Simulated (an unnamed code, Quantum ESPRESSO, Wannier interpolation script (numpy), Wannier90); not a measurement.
## NiTe: intrinsic spin Hall effect

Wanted: a Wannier model of NiTe with spin–orbit coupling and its spin Hall conductivity.

Calculated with the unnamed code; PBE, plane waves, spinors with spin–orbit coupling; Wannier interpolation.

The database entry behind the starting cell differs from later determinations by our own check (cell of a Ni-poor phase), so it need not match the best structure at ambient conditions.

## (1) Set-up

The structure is hexagonal, space group P6_3/mmc (No. 194). The conventional cell has a = 3.957 Å, b = 3.957 Å, c = 5.354 Å, α = 90.00°, β = 90.00°, γ = 120.00°. Ni has 6 Te at 2.65 Å and 2 Ni at 2.68 Å nearest. Nearest to Te lie 6 Ni at 2.65 Å. Farther neighbours and most contacts between anions are not listed.

Coordinates:

```cif
data_structure
_symmetry_space_group_name_H-M 'P 1'
_symmetry_Int_Tables_number 1
_cell_length_a 3.9570
_cell_length_b 3.9570
_cell_length_c 5.3540
_cell_angle_alpha 90.000
_cell_angle_beta 90.000
_cell_angle_gamma 120.000
_cell_volume 72.60
loop_
_atom_site_label
_atom_site_type_symbol
_atom_site_fract_x
_atom_site_fract_y
_atom_site_fract_z
_atom_site_occupancy
Ni1 Ni 0.00000 0.00000 0.00000 1
Ni2 Ni 0.00000 0.00000 0.50000 1
Te3 Te 0.33333 0.66667 0.25000 1
Te4 Te 0.66667 0.33333 0.75000 1
```

The cell is taken from the Crystallography Open Database. 

## (2) The state with spin–orbit coupling

A spin Hall current needs spin–orbit coupling here, so the states are spinors from the start. The run fixes the density and the energy scale for the windows of the Wannier step. A path through the zone is solved too, as a test for the model.

Input file input.yaml:

```yaml
crystal:
  lattice:
    - [3.957, 0.0, 0.0]
    - [-1.9785, 3.4268625228, 0.0]
    - [0.0, 0.0, 5.354]
  atoms:
    - { symbol: Ni, position: [0.0, 0.0, 0.0] }
    - { symbol: Ni, position: [0.0, 0.0, 0.5] }
    - { symbol: Te, position: [0.3333333333, 0.6666666667, 0.25] }
    - { symbol: Te, position: [0.6666666667, 0.3333333333, 0.75] }
kpoints:
  mp_grid: { grid: [5, 5, 3] }
  band_path:
    path:
      - [0.0, 0.0, 0.0]
      - [0.5, 0.0, 0.0]
      - [0.3333333333, 0.3333333333, 0.0]
      - [0.0, 0.0, 0.0]
      - [0.0, 0.0, 0.5]
      - [0.5, 0.0, 0.5]
    npoints: 15
scf:
  occupations: { method: fermi_dirac, width: 0.05 }
  n_extra_bands: 10
  max_iter: 120
hamiltonian:
  xc: pbe
magnetization:
  noncollinear: true
  spin_orbit: true
output:
  write_bands: true
  eigenvalues: true
checkpoint:
  write: ck
```

On the command line:

```console
dft run input.yaml --threads 4 --pin off --max-ram 9216MiB --backend cpu --events-out ev --progress --plain --runs-dir out
```

Numbers of over 12 decimals in the logs are rounded to 6 here.

What it wrote:

```text
scf.n_extra_bands = 10 over 68 filled bands (N_el = 68.0): the run solves 78 bands
Engine: dft, aarch64-unknown-linux-gnu
Pseudopotentials: kind: paw_fr
Pseudopotential: Ni, paw_fr, valence charge 18, recommended cutoff 420 eV (normal), Ni.paw#standard-fr
Pseudopotential: Te, paw_fr, valence charge 16, recommended cutoff 420 eV (normal), Te.paw#standard-fr
Functional definition: PBE
  parameter kappa = 0.804
  parameter beta = 0.066725
  exchange = pbe_x(kappa = kappa, mu = beta*pi^2/3)
  correlation = pbe_c(beta = beta)
non-collinear run that drives no moment, with spin-orbit: no starting moment large enough to seed its density (crystal.atoms[].spin), no starting occupations that ask for one, no magnetisation constraint and no magnetic field, so the semilocal B_xc is pinned to zero
Crystal: 4 atoms, lattice volume = 72.601 Å³
Basis set: ecut = 420 eV, 1421 PW (Γ)
Bands: 78, of which v1, the nominal top of the filled ones, is band 68 counted from 1 (67 counted from 0)
Symmetry: 24 space group operations + 24 with time reversal
Magnetic group: BNS 194.264 (UNI 1494), of the structure as read, at distance tolerance 4.2e-5 Å
k-points: 10 of 75
Projection manifold: j_resolved (fully-relativistic pseudo-atomic orbitals)
Non-local potential: Ni, projectors of the file, l = 0: 3, l = 1: 4, l = 2: 6, l = 3: 2
Non-local potential: Te, projectors of the file, l = 0: 2, l = 1: 4, l = 2: 4, l = 3: 4
PAW form: soft (Blöchl's): semilocal exchange-correlation on the pseudo side does not see the compensation charge
PAW one-centre angular grid: Ni, 590 points (default); XC on 64 Gauss nodes
PAW one-centre angular grid: Te, 590 points (default); XC on 64 Gauss nodes
Initial density: superposition of atomic densities (chi_scale 0.1, normalization cell, long waves kept (reshape's long-wave potential 0.00 eV rms))
Initial wavefunctions: pseudopotential atomic-orbital guess
Functional: x = pbe(κ = 0.804, μ = 0.219515), c = pbe(β = 0.066725)
SCF iter   1: F=—  HF=-25652.304838 eV  |F-HF|=—  |Δ(HF+E_count)|=         —  Δρ=2.43e-1  dr2=3.89e1  dr2_m=0.00e0 (ungated)  ethr=3.10e-3  |M|=0.00e0 ∫|m|=0.00e0 μB  |m|>n=0.0e0 m-floor=0.0e0 τ_xc=0.0e0  β_m=0.30  ⟨swp⟩=8.3  Hψ=1951  notcnv=0  defer=4
preconditioner: auto → Kerker (q_TF=auto, 2.699 Å⁻¹)  [metal: Δε(μ)=0.142 eV  Ē_g=8.243 eV  σ=0.050 eV  W_gap=0.48  n_scr=22 (ndim 8)  ℏωp=24.7 eV  f_vac=0.000  D(μ)=3.01/eV (n_scr^D=22)]
spin=Noncollinear: Kerker preconditioning applied to the charge; magnetization (m_x, m_y, m_z) channels mix plain (no charge-response kernel on spin).
SCF iter   2: F=—  HF=-25647.396290 eV  |F-HF|=—  |Δ(HF+E_count)|=    4.91e0  Δρ=5.13e-2  dr2=2.03e0  dr2_m=0.00e0 (ungated)  ethr=3.10e-3  |M|=0.00e0 ∫|m|=0.00e0 μB  |m|>n=0.0e0 m-floor=0.0e0 τ_xc=0.0e0  β_m=0.29  ⟨swp⟩=3.1  Hψ=941  notcnv=0  defer=30
SCF iter   3: F=—  HF=-25646.761762 eV  |F-HF|=—  |Δ(HF+E_count)|=   6.35e-1  Δρ=3.71e-2  dr2=2.22e0  dr2_m=0.00e0 (ungated)  ethr=2.99e-3  |M|=0.00e0 ∫|m|=0.00e0 μB  |m|>n=0.0e0 m-floor=0.0e0 τ_xc=0.0e0  β_m=0.48  ⟨swp⟩=2.2  Hψ=590  notcnv=0  defer=26
SCF iter   4: F=—  HF=-25646.126861 eV  |F-HF|=—  |Δ(HF+E_count)|=   6.35e-1  Δρ=4.43e-2  dr2=8.54e-1  dr2_m=0.00e0 (ungated)  ethr=2.99e-3  |M|=0.00e0 ∫|m|=0.00e0 μB  |m|>n=0.0e0 m-floor=0.0e0 τ_xc=0.0e0  β_m=0.74  ⟨swp⟩=2.8  Hψ=617  notcnv=0  defer=28
SCF iter   5: F=—  HF=-25646.153722 eV  |F-HF|=—  |Δ(HF+E_count)|=   2.69e-2  Δρ=2.27e-2  dr2=4.57e-1  dr2_m=0.00e0 (ungated)  ethr=1.26e-3  |M|=0.00e0 ∫|m|=0.00e0 μB  |m|>n=0.0e0 m-floor=0.0e0 τ_xc=0.0e0  β_m=0.69  ⟨swp⟩=2.3  Hψ=583  notcnv=0  defer=26
SCF iter   6: F=—  HF=-25646.124500 eV  |F-HF|=—  |Δ(HF+E_count)|=   2.92e-2  Δρ=1.91e-2  dr2=2.88e-1  dr2_m=0.00e0 (ungated)  ethr=6.72e-4  |M|=0.00e0 ∫|m|=0.00e0 μB  |m|>n=0.0e0 m-floor=0.0e0 τ_xc=0.0e0  β_m=0.84  ⟨swp⟩=1.0  Hψ=377  notcnv=0  defer=26
SCF iter   7: F=—  HF=-25646.087805 eV  |F-HF|=—  |Δ(HF+E_count)|=   3.67e-2  Δρ=2.72e-3  dr2=7.29e-3  dr2_m=0.00e0 (ungated)  ethr=4.24e-4  |M|=0.00e0 ∫|m|=0.00e0 μB  |m|>n=0.0e0 m-floor=0.0e0 τ_xc=0.0e0  β_m=0.90  ⟨swp⟩=2.0  Hψ=447  notcnv=0  defer=26
SCF iter   8: F=—  HF=-25646.087455 eV  |F-HF|=—  |Δ(HF+E_count)|=   3.50e-4  Δρ=7.54e-4  dr2=4.74e-4  dr2_m=0.00e0 (ungated)  ethr=1.07e-5  |M|=0.00e0 ∫|m|=0.00e0 μB  |m|>n=0.0e0 m-floor=0.0e0 τ_xc=0.0e0  β_m=0.95  ⟨swp⟩=1.8  Hψ=478  notcnv=0  defer=26
SCF iter   9: F=—  HF=-25646.087449 eV  |F-HF|=—  |Δ(HF+E_count)|=   6.48e-6  Δρ=1.72e-4  dr2=2.30e-5  dr2_m=0.00e0 (ungated)  ethr=6.97e-7  |M|=0.00e0 ∫|m|=0.00e0 μB  |m|>n=0.0e0 m-floor=0.0e0 τ_xc=0.0e0  β_m=0.97  ⟨swp⟩=2.0  Hψ=467  notcnv=0  defer=26
SCF iter  10: F=—  HF=-25646.087447 eV  |F-HF|=—  |Δ(HF+E_count)|=   1.28e-6  Δρ=1.22e-5  dr2=1.12e-7  dr2_m=0.00e0 (ungated)  ethr=3.39e-8  |M|=0.00e0 ∫|m|=0.00e0 μB  |m|>n=0.0e0 m-floor=0.0e0 τ_xc=0.0e0  β_m=0.99  ⟨swp⟩=2.1  Hψ=489  notcnv=0  defer=26
SCF iter  11: F=-25646.087447 eV  HF=-25646.087447 eV  |F-HF|=2.22e-9  |Δ(HF+E_count)|=   8.82e-9  Δρ=4.36e-6  dr2=8.35e-9  dr2_m=0.00e0 (ungated)  ethr=1.47e-10  |M|=0.00e0 ∫|m|=0.00e0 μB  |m|>n=0.0e0 m-floor=0.0e0 τ_xc=0.0e0  ⟨swp⟩=10.2  Hψ=1464  notcnv=0
SCF 1 converged in 11 iterations: F = -25646.087447 eV  dr2 = 8.35e-9
  greatest PAW one-centre occupation: 1.001 electrons in one spin orbital (limit 2), on the Ni atom at site 1 (counted from 0), in its partial waves of l = 1
NSCF: frozen V_eff on 76 k-points
SCF converged after 11 iterations
Magnetization: |M| = 0.0000 μB,  M = (+0.0000, +0.0000, +0.0000) μB
Absolute magnetization: 0.0000 μB (∫|m|)
  site 0: m = (+0.0000, +0.0000, +0.0000) μB, |m| = 0.0000 μB  (R = 1.09 Å)
  site 1: m = (+0.0000, +0.0000, +0.0000) μB, |m| = 0.0000 μB  (R = 1.09 Å)
  site 2: m = (+0.0000, +0.0000, +0.0000) μB, |m| = 0.0000 μB  (R = 1.09 Å)
  site 3: m = (+0.0000, +0.0000, +0.0000) μB, |m| = 0.0000 μB  (R = 1.09 Å)
Free energy (F): -25646.087447 eV
Harris-Foulkes:  -25646.087447 eV  (|F-HF|=2.22e-9)
Internal energy: -25646.063330 eV  (E = F + TS)
E sigma→0 (E₀):  -25646.075389 eV
Entropy (-TS):   -0.024117 eV (-6.029 meV/atom)
Fermi energy:    15.137722 eV
--- Per-component energies (eV) ---
  E_band       = -1032.740979
  E_kinetic    = 934.762589
  E_local      = -10291.214426  (includes V_loc(G=0)·N_el)
  E_nonlocal   = 666.002962
  E_hartree    = 4961.328970
  E_xc         = -419.311786
  E_vxc        = -428.562179  (∫ρ·V_xc dr)
  E_paw        = -12604.713883  (= ΣΔE_a)
  E_vpaw       = -1836.384802  (= ΣTr[D̂ρ^β])
  E_aug_tail   = 0.000779  (compensation charges beyond the density's cutoff)
  E_ewald      = -8892.918535
  E_smearing   = -0.024117  (= −TS)
  E_closure    = 0.000000  (closes the sum)
  Σ components = -25646.087447   (vs F -25646.087447, Δ=0.00e0)
--- Band table (eV; the first three rows and the last of 10) ---
  k-point 0: bands = [... 64 lower, 14.7546, 14.7546, 16.2803, 16.2803, 16.3735, 16.3735, 16.5356, 16.5356, ... 6 higher]
  k-point 1: bands = [... 64 lower, 15.1068, 15.1068, 15.4221, 15.4221, 16.0239, 16.0239, 16.3348, 16.3348, ... 6 higher]
  k-point 2: bands = [... 64 lower, 14.5939, 14.5939, 15.1636, 15.1636, 16.1686, 16.1686, 16.7644, 16.7644, ... 6 higher]
  k-point 9: bands = [... 64 lower, 13.7569, 13.7569, 14.1464, 14.1464, 15.6921, 15.6921, 16.6380, 16.6380, ... 6 higher]
```

Run time: 18 s. Hardware: 4 threads of Arm Neoverse V2, shared host; peak memory 0.89 GiB.

Numbers from this step:

```yaml
fermi_energy: 15.14 eV
```

The run, held to time reversal, converged; its Fermi energy lies at 15.14 eV on this program's zero.

## (3) Wannier functions

Hall sums need up to millions of k-points, far too many to solve directly. Wannier functions carry the Hamiltonian from a coarse mesh to any point. States in the frozen window are kept exactly on the mesh, and the wide outer window gives the s and p orbitals states to project on.

Trial orbitals: Ni 4s, Ni 3d, Te 5s and Te 5p (40 spinor functions). The windows are counted from the Fermi energy of the run before: outer to 10.8 eV above it, frozen to 2.0 eV.

input.yaml, the sections that differ from step 2:

```yaml
kpoints:
  mp_grid: { grid: [5, 5, 3] }
checkpoint:
  read: ck
output:
  wannier:
    kmesh: [3, 3, 3]
    projections:
      - { species: Ni, l: s, shell: 4 }
      - { species: Ni, l: d, shell: 3 }
      - { species: Te, l: s, shell: 5 }
      - { species: Te, l: p, shell: 5 }
    seedname: w
    disentanglement: { window: [0.55, 25.99], frozen_window: [0.55, 17.14] }
# crystal, scf, hamiltonian, magnetization: as in step 2
```

What it wrote:

```text
[...]
Crystal: 4 atoms, lattice volume = 72.601 Å³
Basis set: ecut = 420 eV, 1421 PW (Γ)
Bands: 78, of which v1, the nominal top of the filled ones, is band 68 counted from 1 (67 counted from 0)
[... 1 set-up line left out ...]
[...]
k-points: 10 of 75
Projection manifold: j_resolved (fully-relativistic pseudo-atomic orbitals)
[...]
Stability of the state it starts from, as read at its close in the noncollinear treatment: not read negative (Ritz values of 1 − χ₀K, real part plus size of imaginary part, from 0.93 to 0.96, by its mixing steps under the symmetry group of the SCF that read it)
[...]
iter 1 solved again at ethr=2.30e-7 eV; its pass at ethr=3.10e-3 eV (dr2=1.56e-4 eV) is discarded
SCF iter   1: F=—  HF=-25646.087452 eV  |F-HF|=—  |Δ(HF+E_count)|=         —  Δρ=4.81e-6  dr2=9.83e-9  dr2_m=0.00e0 (ungated)  ethr=2.30e-7  |M|=0.00e0 ∫|m|=0.00e0 μB  |m|>n=0.0e0 m-floor=0.0e0 τ_xc=0.0e0  β_m=0.30  ⟨swp⟩=3.1  Hψ=3100  notcnv=0
eigensolver tolerance schedule: the retry pair's looser diagonalisation over-reported the residual by 15902.60 of it (diagonalisation noise at an unbounded share of the residual, at the tolerance the schedule requests for it); recorded, not acted on — ethr = c·dr2/N_el stays at c = 1.0e-1
[...]
SCF iter   2: F=—  HF=-25646.087447 eV  |F-HF|=—  |Δ(HF+E_count)|=   5.04e-6  Δρ=2.83e-6  dr2=4.81e-9  dr2_m=0.00e0 (ungated)  ethr=1.45e-11  |M|=0.00e0 ∫|m|=0.00e0 μB  |m|>n=0.0e0 m-floor=0.0e0 τ_xc=0.0e0  β_m=0.46  ⟨swp⟩=7.1  Hψ=1589  notcnv=0
SCF iter   3: F=-25646.087447 eV  HF=-25646.087447 eV  |F-HF|=4.57e-9  |Δ(HF+E_count)|=  1.78e-10  Δρ=3.67e-6  dr2=7.01e-9  dr2_m=0.00e0 (ungated)  ethr=7.08e-12  |M|=0.00e0 ∫|m|=0.00e0 μB  |m|>n=0.0e0 m-floor=0.0e0 τ_xc=0.0e0  ⟨swp⟩=1.6  Hψ=958  notcnv=0
SCF 1 converged in 3 iterations: F = -25646.087447 eV  dr2 = 7.01e-9
[...]
NSCF: frozen V_eff on 9 k-points
the Wannier pass solved 9 of the 27 points of its mesh, and has the states at the others by symmetry: states obtained by the crystal's operations at points that were solved too leave a residual of 5.16e-13 eV (read by the count's bands and the next), within 5.56e-6 eV
[...]
SCF converged after 3 iterations
Magnetization: |M| = 0.0000 μB,  M = (+0.0000, +0.0000, +0.0000) μB
Absolute magnetization: 0.0000 μB (∫|m|)
  site 0: m = (+0.0000, +0.0000, +0.0000) μB, |m| = 0.0000 μB  (R = 1.09 Å)
  site 1: m = (+0.0000, +0.0000, +0.0000) μB, |m| = 0.0000 μB  (R = 1.09 Å)
  site 2: m = (+0.0000, +0.0000, +0.0000) μB, |m| = 0.0000 μB  (R = 1.09 Å)
  site 3: m = (+0.0000, +0.0000, +0.0000) μB, |m| = 0.0000 μB  (R = 1.09 Å)
Free energy (F): -25646.087447 eV
[...]
Internal energy: -25646.063330 eV  (E = F + TS)
E sigma→0 (E₀):  -25646.075388 eV
Entropy (-TS):   -0.024118 eV (-6.029 meV/atom)
Fermi energy:    15.137711 eV
[...]
--- Band table (eV; the first three rows and the last of 10) ---
  k-point 0: bands = [... 64 lower, 14.7546, 14.7546, 16.2803, 16.2803, 16.3735, 16.3735, 16.5356, 16.5356, ... 6 higher]
  k-point 1: bands = [... 64 lower, 15.1068, 15.1068, 15.4221, 15.4221, 16.0239, 16.0239, 16.3348, 16.3348, ... 6 higher]
  k-point 2: bands = [... 64 lower, 14.5939, 14.5939, 15.1636, 15.1636, 16.1686, 16.1686, 16.7643, 16.7643, ... 6 higher]
  k-point 9: bands = [... 64 lower, 13.7569, 13.7569, 14.1464, 14.1464, 15.6920, 15.6920, 16.6380, 16.6380, ... 6 higher]
```

Wall time 13 s (4 threads); peak memory 0.79 GiB.

The run wrote the overlaps, projections and energies for the next step.

## (4) Sums over the zone

Now the model is summed over the zone. Several meshes show the convergence; the finer ones use the symmetry of the state to skip equivalent points.

A script picks the subspace from the projections, lowers the spread by a short descent, and takes spin and orbital operators from the orthonormalised projections. Pairs of states closer than 0.02 eV are damped in the spin and orbital sums (the key broadening serves the optics alone). Meshes are rounded to multiples of the Wannier mesh, and the results are averaged over the point group, which imposes its zeros and equalities. The tops of the windows are set anew from the energies on the Wannier mesh. 

Input file berry.in:

```
seed = w
model = projections
fermi_energy = 15.13772
temperature = 300
threads = 4
electrons = 32
meshes = 24 24 24  54 54 54  78 78 78
reduce_mesh = true
outer_window = 0.55 25.86
frozen_window = 0.55 17.14
subspace_iterations = 15
spread_steps = 150
start = atomic
broadening = 0.1
bands_file = bands.tsv
path = 0 0 0  0.5 0 0  0.33333333 0.33333333 0  0 0 0  0 0 0.5  0.5 0 0.5
check_window = 1.5
```

On the command line:

```console
python berry.py berry.in
```

What it wrote:

```text
Wannier interpolation of Berry-phase quantities

 bands 100, functions 40, k-points 27 (3 3 3), neighbours 8
 states in the outer window: 50 to 62; frozen: 36 to 38
 subspace: Omega_I = 41.5702 A^2 after 15 iterations; least singular value of the projections 8.62e-12; spread descent 150 steps; share on the trial orbitals 0.9802
 total spread 54.7749 A^2
   n      centre (A)                     spread (A^2)
   1    0.0003   -0.0009    0.0002     3.1028
   2    0.0003   -0.0007   -0.0016     3.1231
   3    0.0004    0.0000    2.6776     3.1327
   4    0.0004    0.0000    2.6752     3.1125
   5    0.0000   -0.0001    0.0001     0.5620
   6    0.0000   -0.0001   -0.0001     0.5621
[...]
sums are averaged over 48 operations of the point group (24 with time reversal)
 Fermi level of the model for 32 electrons at 300 K: 15.1191 eV (-19 meV from the typed one)

 bands on the path within 1.5 eV of the Fermi level: miss against the run's own, r.m.s. 95.5 meV, largest 511 meV (1734 levels)
 model ready after 13 s

 anomalous Hall conductivity at the Fermi level (S/cm)
   mesh            T = 0: yz          zx          xy    |  T: yz          zx          xy       seconds   points summed
   24   24   24          0.0         0.0         0.0  |         0.0         0.0         0.0      11.6     13824
   54   54   54          0.0         0.0         0.0  |         0.0         0.0         0.0       8.4      9990
   78   78   78          0.0         0.0         0.0  |         0.0         0.0         0.0      22.2     26460
 mesh 24 24 24: spin Hall z:xy x:yz y:zx     491.4     689.8     336.2; orbital    1079.7    1146.5     876.8; Nernst   0.000   0.000   0.000
 mesh 54 54 54: spin Hall z:xy x:yz y:zx     441.2     687.9     -40.7; orbital    1097.0    1077.7    1048.1; Nernst   0.000   0.000   0.000
 mesh 78 78 78: spin Hall z:xy x:yz y:zx     436.1     700.3     -45.4; orbital    1099.4    1077.8    1045.6; Nernst   0.000   0.000   0.000
 largest part removed by the averaging on the shifted mesh 24 24 24 (noise of model and mesh): ahc 27, shc 86, ohc 139

 at the Fermi level, T = 300 K: states below 32.000, density of states 2.535 /eV a cell
[...]
plasma energies xx yy zz (eV):    5.796    5.796    7.044
[...]
spin Hall conductivity ((hbar/e) S/cm); rows current, columns field
   x         0.0        0.0        0.0
             0.0        0.0      700.3
             0.0       45.4        0.0
   y         0.0        0.0     -700.3
             0.0        0.0        0.0
           -45.4        0.0        0.0
   z         0.0      436.1        0.0
          -436.1        0.0        0.0
             0.0        0.0        0.0
 orbital (atom-centred) Hall conductivity ((hbar/e) S/cm); rows current, columns field
   x         0.0        0.0        0.0
             0.0        0.0     1077.8
             0.0    -1045.6        0.0
   y         0.0        0.0    -1077.8
             0.0        0.0        0.0
          1045.6        0.0        0.0
   z         0.0     1099.4        0.0
         -1099.4        0.0        0.0
             0.0        0.0        0.0
[...]
done after 55 s
```

The job ended after 56 s (4 threads; peak memory 0.26 GiB; 3.3 min of CPU time).

The model misses the run's bands near the Fermi energy by more than 50 meV r.m.s. or 400 meV, so its sums are not taken as properties.

Read from the output:

```
least singular value of the projections            : 8.62e-12
miss along the path near the Fermi energy, r.m.s.  : 0.09554 eV
miss along the path near the Fermi energy, largest : 0.5108 eV
```

## (5) What came out

| Quantity | Value |
| --- | --- |
| Hall conductivities | none obtained |

**Reading.** No Hall value is taken from this chain: the model missed its limits, as told above.

[Logs and program files are shortened in this print: banners, set-up blocks, solver, clock and traceback lines can be left out without a mark of their own.]

[Logs are printed without paths, hosts, clocks, repeated set-up lines and the standing remarks that a program may print on its own settings, such as how far it seeks lower states.]

[Hosts, paths, dates, database ids (printed as entryN), source tags and the programs' standing remarks are cut or masked in the printed files.]

[Where a cell is said to come from a database of computed structures, the database is the Materials Project.]

[Lattice constants of own cells that a recipe calls measured were typed without a cited source.]

[This study's Quantum ESPRESSO runs used version 7.5.]
